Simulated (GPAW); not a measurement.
# Angle-resolved view of bilayer T-TaS2, part 4 of 5

Wanted: the bands by layer, the work function or ionisation potential, and valence spectra of bilayer T-TaS2. The plain 1×1 cell leaves out the charge-density wave that the real sheet forms. Spin–orbit coupling is left out of the bands unless a step names it.

GPAW 26.7.0; DFT, LDA, PAW datasets of GPAW, plane waves, scalar-relativistic.

So far, work function, upper face (eV): step 3 (relaxation) 5.33.

## 4. Bands by layer (continued)

States with weight above 0.08 nearest the zero at K of the zone, within the window kept, -7.0 to 4.0 eV (levels that the program groups as degenerate share a row):

```csv
E (eV),"weight, total","weight, top","weight, middle"
-3.94,2.00,0.49,1.01
-3.57,1.00,0.57,0.03
-3.56,1.00,0.40,0.03
-3.15,2.00,0.42,1.15
1.42,1.00,0.32,0.35
1.54,1.00,0.67,0.17
1.55,1.00,0.16,0.17
1.70,1.00,0.15,0.20
1.71,1.00,0.64,0.20
1.88,1.00,0.37,0.26
```

States with weight above 0.08 nearest the zero at Γ of the zone, within the window kept, -7.0 to 4.0 eV (levels that the program groups as degenerate share a row):

```csv
E (eV),"weight, total","weight, top","weight, middle"
-3.79,2.00,0.95,0.59
-3.77,2.00,0.47,0.56
-3.23,1.00,0.31,0.38
-2.02,1.00,0.33,0.34
-0.57,2.00,0.54,0.95
-0.48,2.00,0.52,0.92
0.15,2.00,0.96,0.38
0.17,1.00,0.34,0.31
0.17,2.00,0.64,0.42
0.76,1.00,0.26,0.49
```

States with weight above 0.08 nearest the zero at M of the zone, within the window kept, -7.0 to 4.0 eV (levels that the program groups as degenerate share a row):

```csv
E (eV),"weight, total","weight, top","weight, middle"
-2.79,1.00,0.28,0.45
-2.71,1.00,0.33,0.33
-1.88,1.00,0.29,0.43
-1.71,1.00,0.27,0.46
-1.33,1.00,0.36,0.28
-1.05,1.00,0.33,0.35
2.73,1.00,0.80,0.06
2.73,1.00,0.14,0.06
3.30,1.00,0.41,0.20
3.37,1.00,0.42,0.14
```

The largest force component on a free atom is 0.038 eV/Å, a little over the usual target of 0.03 eV/Å.

## 5. Before relaxation

The unrelaxed cell shows how much of the result comes from relaxation.

The input, run.py:

```python
import json
import numpy as np
from ase import Atoms
from ase.parallel import paropen
from gpaw import GPAW, PW, FermiDirac, Mixer, MixerDif, setup_paths

atoms = Atoms(['S', 'Ta', 'S', 'S', 'Ta', 'S'],
              cell=[[3.381812, 0.0, 0.0], [-1.690906, 2.928736, 0.0], [0.0, 0.0, 24.379711]],
              scaled_positions=[[0.333333, 0.666667, 0.692367], [0.666667, 0.333333, 0.630242], [0.0, 0.0, 0.568072], [0.666667, 0.333333, 0.431928], [0.0, 0.0, 0.369758], [0.333333, 0.666667, 0.307633]],
              pbc=(True, True, True))
params = dict(mode=PW(420),
              xc='LDA',
              kpts={'size': (12, 12, 1), 'gamma': True},
              occupations=FermiDirac(0.05),
              nbands=-8,
              maxiter=200,
              txt='gs.txt',
              mixer=Mixer(0.05, 8, 80))
atoms.calc = calc = GPAW(**params)
atoms.get_potential_energy()
ef = calc.get_fermi_level()
nk, ns = len(calc.get_ibz_k_points()), calc.get_number_of_spins()
out = dict(free=atoms.get_potential_energy(force_consistent=True), ef=ef, nel=calc.get_number_of_electrons(), cell=atoms.cell[:], frac=atoms.get_scaled_positions(wrap=False),
           eig=[[calc.get_eigenvalues(k, s) for k in range(nk)] for s in range(ns)], forces=atoms.get_forces(apply_constraint=False))
out['v'] = calc.get_electrostatic_potential().mean(axis=(0, 1))
out['site_potential'] = calc.get_atomic_electrostatic_potentials()
dos = calc.dos(shift_fermi_level=False)
e = ef + np.arange(-30, 12, 0.05)
out['e'], out['dos'] = e - ef, dos.raw_dos(e, width=0.15)
kpts = [[0.333333, 0.333333, 0.0], [0.316667, 0.316667, 0.0], [0.3, 0.3, 0.0], [0.283333, 0.283333, 0.0], ..., [0.35, 0.3, 0.0]]  # list cut here
bands = calc.fixed_density(kpts=kpts, symmetry='off', txt='bands.txt', convergence={'bands': -2})
out['band_e'] = [[bands.get_eigenvalues(k, s) for k in range(len(kpts))] for s in range(ns)]
bands.write('bands.gpw', mode='all')
with paropen('out.json', 'w') as f:
    json.dump(out, f, default=lambda a: a.tolist())
```

Launch:

```
$ OMP_NUM_THREADS=1 mpirun -n 4 gpaw python run.py > run.log
```

Numbers of over 12 decimals in the logs are rounded to 6 here.

What it wrote:

```text
__  _  _
 | _ |_)|_||  |
 |__||  | ||/\| - 26.7.0

units:  Angstrom and eV
cores:  4
OpenMP: True

Versions:

Paths:

Git-hashes:

OMP_NUM_THREADS: 1

Environment variables:
  GPAW_CPUPY:          False
  GPAW_DEBUG:          False
  GPAW_MPI_BACKEND:    cgpaw
  GPAW_MPI_OPTIONS:    None
  GPAW_NO_C_EXTENSION: False
  GPAW_NO_GPU_MPI:     False
  GPAW_TRACE:          False
  GPAW_USE_GPUS:       False

Input parameters:
  mode=PW(ecut=420.0),
  kpts=MonkhorstPack(size=(12, 12, 1), gamma=True),
  maxiter=200,
  mixer=Pulay(name='pulay', nmaxold=8, beta=0.05, weight=80, sigma=0.015, g_ss=None),
  nbands=-8,
  occupations=Occupations(name='fermi-dirac', width=0.05, fixmagmom=False),
  xc=XC(name='LDA')

Diagonalizing LCAO Hamiltonian
Converting LCAO to pw mode

         S

            Ta

       S

            S

       Ta
         S

Atoms  # Å, Bohr magnetons
|   | symbol |         x |        y |         z |    initial magnetic moments |
|---|--------|-----------|----------|-----------|-----------------------------|
| 0 |      S | -0.000002 | 1.952492 | 16.879707 | ( 0.0000,  0.0000,  0.0000) |
| 1 |     Ta |  1.690908 | 0.976244 | 15.365118 | ( 0.0000,  0.0000,  0.0000) |
| 2 |      S |  0.000000 | 0.000000 | 13.849431 | ( 0.0000,  0.0000,  0.0000) |
| 3 |      S |  1.690908 | 0.976244 | 10.530280 | ( 0.0000,  0.0000,  0.0000) |
| 4 |     Ta |  0.000000 | 0.000000 |  9.014593 | ( 0.0000,  0.0000,  0.0000) |
| 5 |      S | -0.000002 | 1.952492 |  7.500004 | ( 0.0000,  0.0000,  0.0000) |

Unit cell  # Å
| periodic |         x |        y |         z |   lengths |     angles |
|----------|-----------|----------|-----------|-----------|------------|
|      yes |  3.381812 | 0.000000 |  0.000000 |  3.381812 |  90.000000 |
|      yes | -1.690906 | 2.928736 |  0.000000 |  3.381813 |  90.000000 |
|      yes |  0.000000 | 0.000000 | 24.379711 | 24.379711 | 119.999992 |

Number of symmetries: 1
Symmetry operations  # r_c * U_cc + t_c -> r_c
|   | kind |            matrix            |
|---|------|------------------------------|
| 0 |  E   |  1, 0, 0,  0, 1, 0,  0, 0, 1 |

BZ-sampling:
  Number of BZ points: 144
  Number of IBZ points: 74

  Monkhorst-Pack size: [12, 12, 1]
  Monkhorst-Pack shift: [0.041667, 0.041667, 0.0]

K-points  # in reciprocal-cell coordinates
|     |                                coordinates |     weight |
|-----|--------------------------------------------|------------|
|   0 | ( -0.00000000,  -0.00000000,   0.00000000) | 0.00694444 |
|   1 | ( -0.00000000,   0.08333333,   0.00000000) | 0.01388889 |
|   2 | ( -0.00000000,   0.16666667,   0.00000000) | 0.01388889 |
|   3 | ( -0.00000000,   0.25000000,   0.00000000) | 0.01388889 |
|   4 | ( -0.00000000,   0.33333333,   0.00000000) | 0.01388889 |
|   5 | ( -0.00000000,   0.41666667,   0.00000000) | 0.01388889 |
|   6 | ( -0.00000000,   0.50000000,   0.00000000) | 0.00694444 |
|   7 | (  0.08333333,  -0.41666667,   0.00000000) | 0.01388889 |
|   8 | (  0.08333333,  -0.33333333,   0.00000000) | 0.01388889 |
|   9 | (  0.08333333,  -0.25000000,   0.00000000) | 0.01388889 |
| ... |                                            |            |
|  73 | (  0.50000000,   0.50000000,   0.00000000) | 0.00694444 |

Plane wave coefficients: 4761
Cutoff: 420.0 eV

Spin-components: 1 (collinear spins)
Bands:           33
Projectors:      32
Spin-degeneracy: 2
Datatype:        complex128

  Storage: CPU
  Wave functions: 186_021_792 bytes (46_505_448 per core)
  Projectors: 146_562_624 bytes (36_640_656 per core)

Parallelization:
  kpt:    4
  domain: 1
  band:   1

Density:
  Valence electrons: 50.0
  Components: 1
  Grid points: [ 16  16 120]
  Charge: 0.0  # |e|

Potential:
  Grid points: [ 16  16 120]

species:
  S:
    name:    Sulfur
    Z:       16.0
    valence: 6
    core:    10
    charge:  0.0  # [|e|]
    file:    S.LDA.gz
    compensation charges:
      type: gauss
      rc: 0.24  # [Å]
      lmax: 2
    cutoffs:
      filter: 1.77  # [Å]
      core: 1.66  # [Å]
    projectors
    | kind |    occ | energy [eV] | rcut [Å] |
    |------|--------|-------------|----------|
    |   3s |  2.000 |     -17.278 |    0.974 |
    |   3p |  4.000 |      -7.106 |    0.979 |
    |    s |        |       9.933 |    0.974 |
    |    p |        |      20.105 |    0.979 |
    |    d |        |       0.000 |    0.900 |

    Using partial waves for S as LCAO basis

  Ta:
    name:    Tantalum
    Z:       73.0
    valence: 13
    core:    60
    charge:  0.0  # [|e|]
    file:    Ta.LDA.gz
    compensation charges:
      type: gauss
      rc: 0.42  # [Å]
      lmax: 2
    cutoffs:
      filter: 2.36  # [Å]
      core: 3.45  # [Å]
    projectors
    | kind |    occ | energy [eV] | rcut [Å] |
    |------|--------|-------------|----------|
    |   5s |  2.000 |     -72.979 |    1.365 |
    |   6s |  2.000 |      -5.599 |    1.365 |
    |   5p |  6.000 |     -39.590 |    1.349 |
    |   6p |  0.000 |      -1.483 |    1.349 |
    |   5d |  3.000 |      -3.794 |    1.307 |
    |    d |        |      23.417 |    1.307 |

    Using partial waves for Ta as LCAO basis

Reference energy: -891142.974937  # eV

eigensolver:
  PPCG
  Converge bands: occupied
  niter=2

density mixing:
  Pulay-Mixer
  Linear mixing parameters: 0.05
  Old densities: 8
  Fourier metric: weight=80, sigma=0.015

occupation numbers:
  Fermi-Dirac:
    width: 0.0500  # eV

poisson solver:
  ecut: 3360.0  # eV

xc functional:
  name: None

Initialization done in: 2.582 s

convergence criteria:
- Maximum [total energy] change in last 3 cyles: 0.0005 eV / valence electron
- Maximum integral of absolute [dens]ity change: 0.0001 electrons / valence electron
- Maximum integral of absolute [eigenst]ate change: 4e-08 eV^2 / valence electron
maximum number of iterations: 200

SCF iterations
|iter     |     time |      energy | eigst |  dens |
|---------|----------|-------------|-------|-------|
|iter:   1|       0s |  -47.944921 | +0.25 |       |
|iter:   2|       4s |  -47.776496 | -1.24 | -1.11 |
|iter:   3|       8s |  -47.089353 | -1.26 | -1.17 |
|iter:   4|      12s |  -46.941356 | -1.87 | -1.39 |
|iter:   5|      16s |  -46.892561 | -2.45 | -1.53 |
|iter:   6|      21s |  -46.878321 | -2.68 | -1.65 |
|iter:   7|      25s |  -46.905516 | -2.31 | -1.77 |
|iter:   8|      29s |  -46.870617 | -2.35 | -1.98 |
|iter:   9|      33s |  -46.871115 | -3.70 | -2.49 |
|iter:  10|      37s |  -46.871162c| -4.75 | -2.78 |
|iter:  11|      42s |  -46.870621c| -4.08 | -2.79 |
|iter:  12|      46s |  -46.870552c| -4.85 | -3.29 |
|iter:  13|      50s |  -46.870559c| -5.57 | -3.68 |
|iter:  14|      54s |  -46.870553c| -5.99 | -3.79 |
|iter:  15|      58s |  -46.870554c| -6.54 | -4.21c|
|iter:  16|      62s |  -46.870554c| -7.01 | -4.37c|
|iter:  17|      67s |  -46.870554c| -7.28 | -4.45c|
|iter:  18|      68s |  -46.870554c| -7.59c| -4.57c|

Converged in 18 steps
SCF loop duration: 72.905 s (4.050 s/step)
Energy contributions relative to reference atoms: (reference = -891142.974937)

Energy contributions:
  Kinetic:          28.206280
  Coulomb:         -33.782568
  Zero:             -0.387065
  External:          0.000000
  Xc:              -40.894186
  Entropy:          -0.026028
  Spinorbit:         0.000000
  ----------------------------
  Free energy:     -46.883568
  Extrapolated:    -46.870554

dipole moment: (-9.953941, -20.826929, -0.000032)  # |e|*Ang

Fermi level: 0.870
Eigenvalues  # (at kpt = [-0.000, -0.000, 0.000])
| band index |      eig [eV] | occ [0-2] |
|------------|---------------|-----------|
|          0 |       -67.805 |     2.000 |
|        ... |               |           |
|         16 |        -3.028 |     2.000 |
|         17 |        -3.028 |     2.000 |
|         18 |        -2.056 |     2.000 |
|         19 |        -1.285 |     2.000 |
|         20 |         0.094 |     2.000 |
|         21 |         0.094 |     2.000 |
|         22 |         0.127 |     2.000 |
|         23 |         0.127 |     2.000 |
|         24 |         0.897 |     0.730 |
|         25 |         0.897 |     0.730 |
|         26 |         0.903 |     0.675 |
|         27 |         0.903 |     0.675 |
|         28 |         1.183 |     0.004 |
|         29 |         1.554 |     0.000 |
|         30 |         4.863 |     0.000 |
|         31 |         4.863 |     0.000 |
|         32 |         4.897 |     0.000 |

No gap
No difference between direct/indirect transitions

Forces  # eV/Ang
|        x |        y |        z |
|----------|----------|----------|
|  0.00002 | -0.00001 | -0.36816 |  # S    0
| -0.00002 |  0.00001 | -0.03461 |  # Ta   1
|  0.00000 | -0.00001 |  0.30558 |  # S    2
| -0.00002 |  0.00001 | -0.30481 |  # S    3
| -0.00000 |  0.00000 |  0.03452 |  # Ta   4
|  0.00001 | -0.00001 |  0.36827 |  # S    5

Force computation time: 0.507  # s

timing:  # [seconds]
  Total:  296.707  # ━━━━━━━━━━━━━━━━━━━━━━━━━━━━━━━━━━━━━━━━━━━━━━━━━━━━━━━━
  Init:     2.146  # ╸
  SCF:     72.905  # ━━━━━━━━━━━━━━
  Forces:   0.507  #

Max RSS: 358.238  # MiB
```

Run time: 5 min. Hardware: 4 MPI ranks of Arm Neoverse V1, shared host; 20 min of CPU time.

Numbers from this step:

- free energy: -46.88 eV
- Fermi energy: 0.8696 eV
- work function, upper face: 5.321 eV
- work function, lower face: 5.321 eV
- DOS at the Fermi level: 3.192 states/eV/cell

A(k,E), total over k along the path and E. Zero: Fermi level.

Values in eV⁻¹, 12 rows by 16 columns, each cell a mean:
```
2.58 1.33 0.79 1.55 1.28 0.36 0.21 0.26 0.64 2.02 3.22 2.35 1.64 2.00 3.25 3.00
3.36 3.16 2.13 1.63 2.19 2.10 1.06 1.62 3.18 2.18 0.66 0.29 0.22 0.28 0.73 2.86
0.43 0.92 2.04 2.58 2.81 3.86 4.72 4.29 1.98 0.63 0.30 0.22 0.20 0.53 1.62 0.53
0.17 0.20 0.30 0.45 0.57 1.00 3.61 2.01 1.22 1.83 1.66 1.19 1.06 1.58 0.39 0.17
0.17 0.20 0.33 0.85 1.54 3.09 1.81 2.96 2.51 1.47 1.18 1.64 1.79 0.50 0.22 0.17
0.39 0.76 1.78 1.90 3.03 2.75 1.40 1.91 2.84 3.03 3.32 2.53 2.43 1.86 0.69 0.40
3.28 2.63 2.02 3.24 2.31 0.96 1.39 1.11 1.68 1.36 1.21 1.87 1.86 2.77 3.04 3.25
3.09 4.20 4.07 2.12 2.24 2.88 3.53 3.31 2.32 3.09 2.93 3.48 3.44 3.51 4.13 3.13
2.97 2.57 2.61 3.71 2.30 1.27 0.56 0.81 1.89 2.62 2.89 2.32 2.59 2.54 2.62 3.01
3.34 2.81 2.55 1.61 1.83 1.36 0.99 1.13 1.70 1.92 2.09 0.97 0.51 0.61 1.50 3.24
0.39 0.47 0.30 0.22 0.33 0.87 1.20 1.07 0.54 0.26 0.47 1.64 1.69 1.78 1.39 0.42
0.13 0.13 0.11 0.09 0.10 0.12 0.15 0.14 0.11 0.10 0.12 0.24 0.48 0.35 0.18 0.13
```
Columns: k along the path (Å⁻¹) from 0 to 2.93; rows upwards: E (eV) from -7.7 to 2.34.

Peaks of A(k,E) at the labelled points: for each region the eleven nearest the zero at most, each over 6 % of that point's highest, and the highest may be left out; weight and spread sum the levels within three half widths or 0.3 eV, so near peaks share levels. Peaks of the spectral function, the first 40 of 54 rows:

```csv
point,weight on,E (eV),A (1/eV),weight near the peak,rms spread of levels (eV)
K,total,-5.26,7.984,6,0.099
K,total,-3.56,6.733,6,0.166
K,total,1.58,6.474,6,0.191
K,top,-5.24,2.473,1.813,0.095
K,top,-3.54,2.327,1.868,0.143
K,top,1.26,1.93,2.356,0.194
K,top,1.58,2.483,2.356,0.194
K,middle,-5.3,2.653,2.04,0.105
K,middle,-3.64,2.08,2.065,0.198
K,middle,-3.28,1.964,2.065,0.198
K,middle,1.58,1.272,1.05,0.167
Γ,total,-6.34,2.007,2,0.194
Γ,total,-5.98,2.028,2,0.194
Γ,total,-3.9,6.523,4,0.004
Γ,total,-2.92,2.054,1,0
Γ,total,-2.16,1.983,1,0
Γ,total,-0.76,6.867,4,0.017
Γ,total,0.04,7.465,5,0.113
Γ,top,-6.32,0.693,0.717,0.193
Γ,top,-5.98,0.752,0.717,0.193
Γ,top,-3.9,2.345,1.442,0.004
Γ,top,-2.92,0.638,0.302,0
Γ,top,-2.16,0.635,0.32,0
Γ,top,-0.76,1.906,1.074,0.017
Γ,top,0.04,2.929,1.964,0.106
Γ,middle,-6.34,0.572,0.525,0.192
Γ,middle,-6,0.486,0.525,0.192
Γ,middle,-3.9,1.484,0.901,0.004
Γ,middle,-2.92,0.665,0.342,0
Γ,middle,-2.16,0.602,0.302,0
Γ,middle,-0.76,2.761,1.687,0.017
Γ,middle,0.04,1.145,0.758,0.135
Γ,middle,0.66,0.79,0.62,0.184
M,total,-6.7,3.164,2,0.037
M,total,-4.78,3.716,3,0.207
M,total,-3.92,4.512,4,0.195
M,total,-2.76,3.569,2,0.026
M,total,-1.96,3.528,2,0.033
M,total,-1.06,3.137,2,0.064
M,total,2.3,3.617,4,0.266
```

The planar mean, electrostatic potential oscillates, so the rows of the table below give means over windows of 1 Å about each position, cut where the curve ends. Its maxima inside the range that stand out by 2 % of the span (Å: eV): 8.1: -6.62, 9.9: -6.63, 12.2: 4.96, 14.5: -6.63, 16.3: -6.62. Its minima: 7.5: -16.6, 9.0: -20.5, 10.6: -16.3, 13.8: -16.3, 15.3: -20.5, 16.9: -16.6.

From the Fermi level. Planar mean, electrostatic potential against z; means over each step:

z (Å), planar mean, electrostatic potential (eV) and a bar from the least value:
```
        0        5.3 ##############################
        1        5.3 ##############################
        2        5.3 ##############################
        3        5.3 ##############################
        4        5.3 ##############################
        5        5.3 ##############################
        6        4.7 #############################
        7       -5.0 ################
        8      -10.2 #########
        9      -16.9 
       10      -10.0 #########
       11       -5.6 ###############
       12        4.6 #############################
       13        1.0 ########################
       14      -11.8 #######
       15      -14.2 ####
       16      -10.9 ########
       17      -10.8 ########
       18        3.4 ###########################
       19        5.2 ##############################
       20        5.3 ##############################
       21        5.3 ##############################
       22        5.3 ##############################
       23        5.3 ##############################
       24        5.3 ##############################
```

The DOS has structure finer than the step of the table below, so its rows give means over 0.5 eV, whole bins alone (the curve runs from -15.9 to 3.05 eV). Peaks (eV: height): -13.05: 10.1, -5.05: 8.06, -3.85: 11.3, -2.55: 6.98, 1.55: 4.44, 2.15: 5.34, 2.55: 5.50.

The DOS by E, zero at the Fermi level; means over each step:

```csv
E (eV),DOS (states/eV/cell)
-15.5,0
-15.0,0.0169
-14.5,0.767
-14.0,1.20
-13.5,2.27
-13.0,8.48
-12.5,3.26
-12.0,0.00800
-11.5,0
-11.0,0
-10.5,0
-10.0,0
-9.5,0
-9.0,0
-8.5,0
-8.0,0
-7.5,0
-7.0,0.0864
-6.5,1.47
-6.0,2.89
-5.5,3.69
-5.0,6.61
-4.5,4.10
-4.0,8.50
-3.5,6.17
-3.0,3.30
-2.5,5.77
-2.0,3.88
-1.5,1.20
-1.0,1.07
-0.5,2.19
0.0,3.09
0.5,2.45
1.0,3.34
1.5,3.59
2.0,3.87
2.5,4.31
```

Levels are drawn here with a half width of 0.2 eV, so heights of A(k,E) don't compare between steps with other widths.

Side by side:

```csv
quantity,this run,base run,difference
"work function, upper face (eV)",5.3208,5.3302,-0.00940
"work function, lower face (eV)",5.3208,5.3302,-0.00940
DOS at the Fermi level (states/eV/cell),3.192,2.81,0.382
```

(Part 4 of 5 ends here.)

[Logs are printed without paths, hosts, clocks, repeated set-up lines and the standing remarks that a program may print on its own settings, such as how far it seeks lower states.]

[Hosts, paths, dates, database ids (printed as entryN), source tags and the programs' standing remarks are cut or masked in the printed files.]

[Maps of the electrostatic potential energy from the unnamed code leave out the sawtooth potential of an applied field or a dipole correction, so their vacuum need not be flat; work functions include it.]
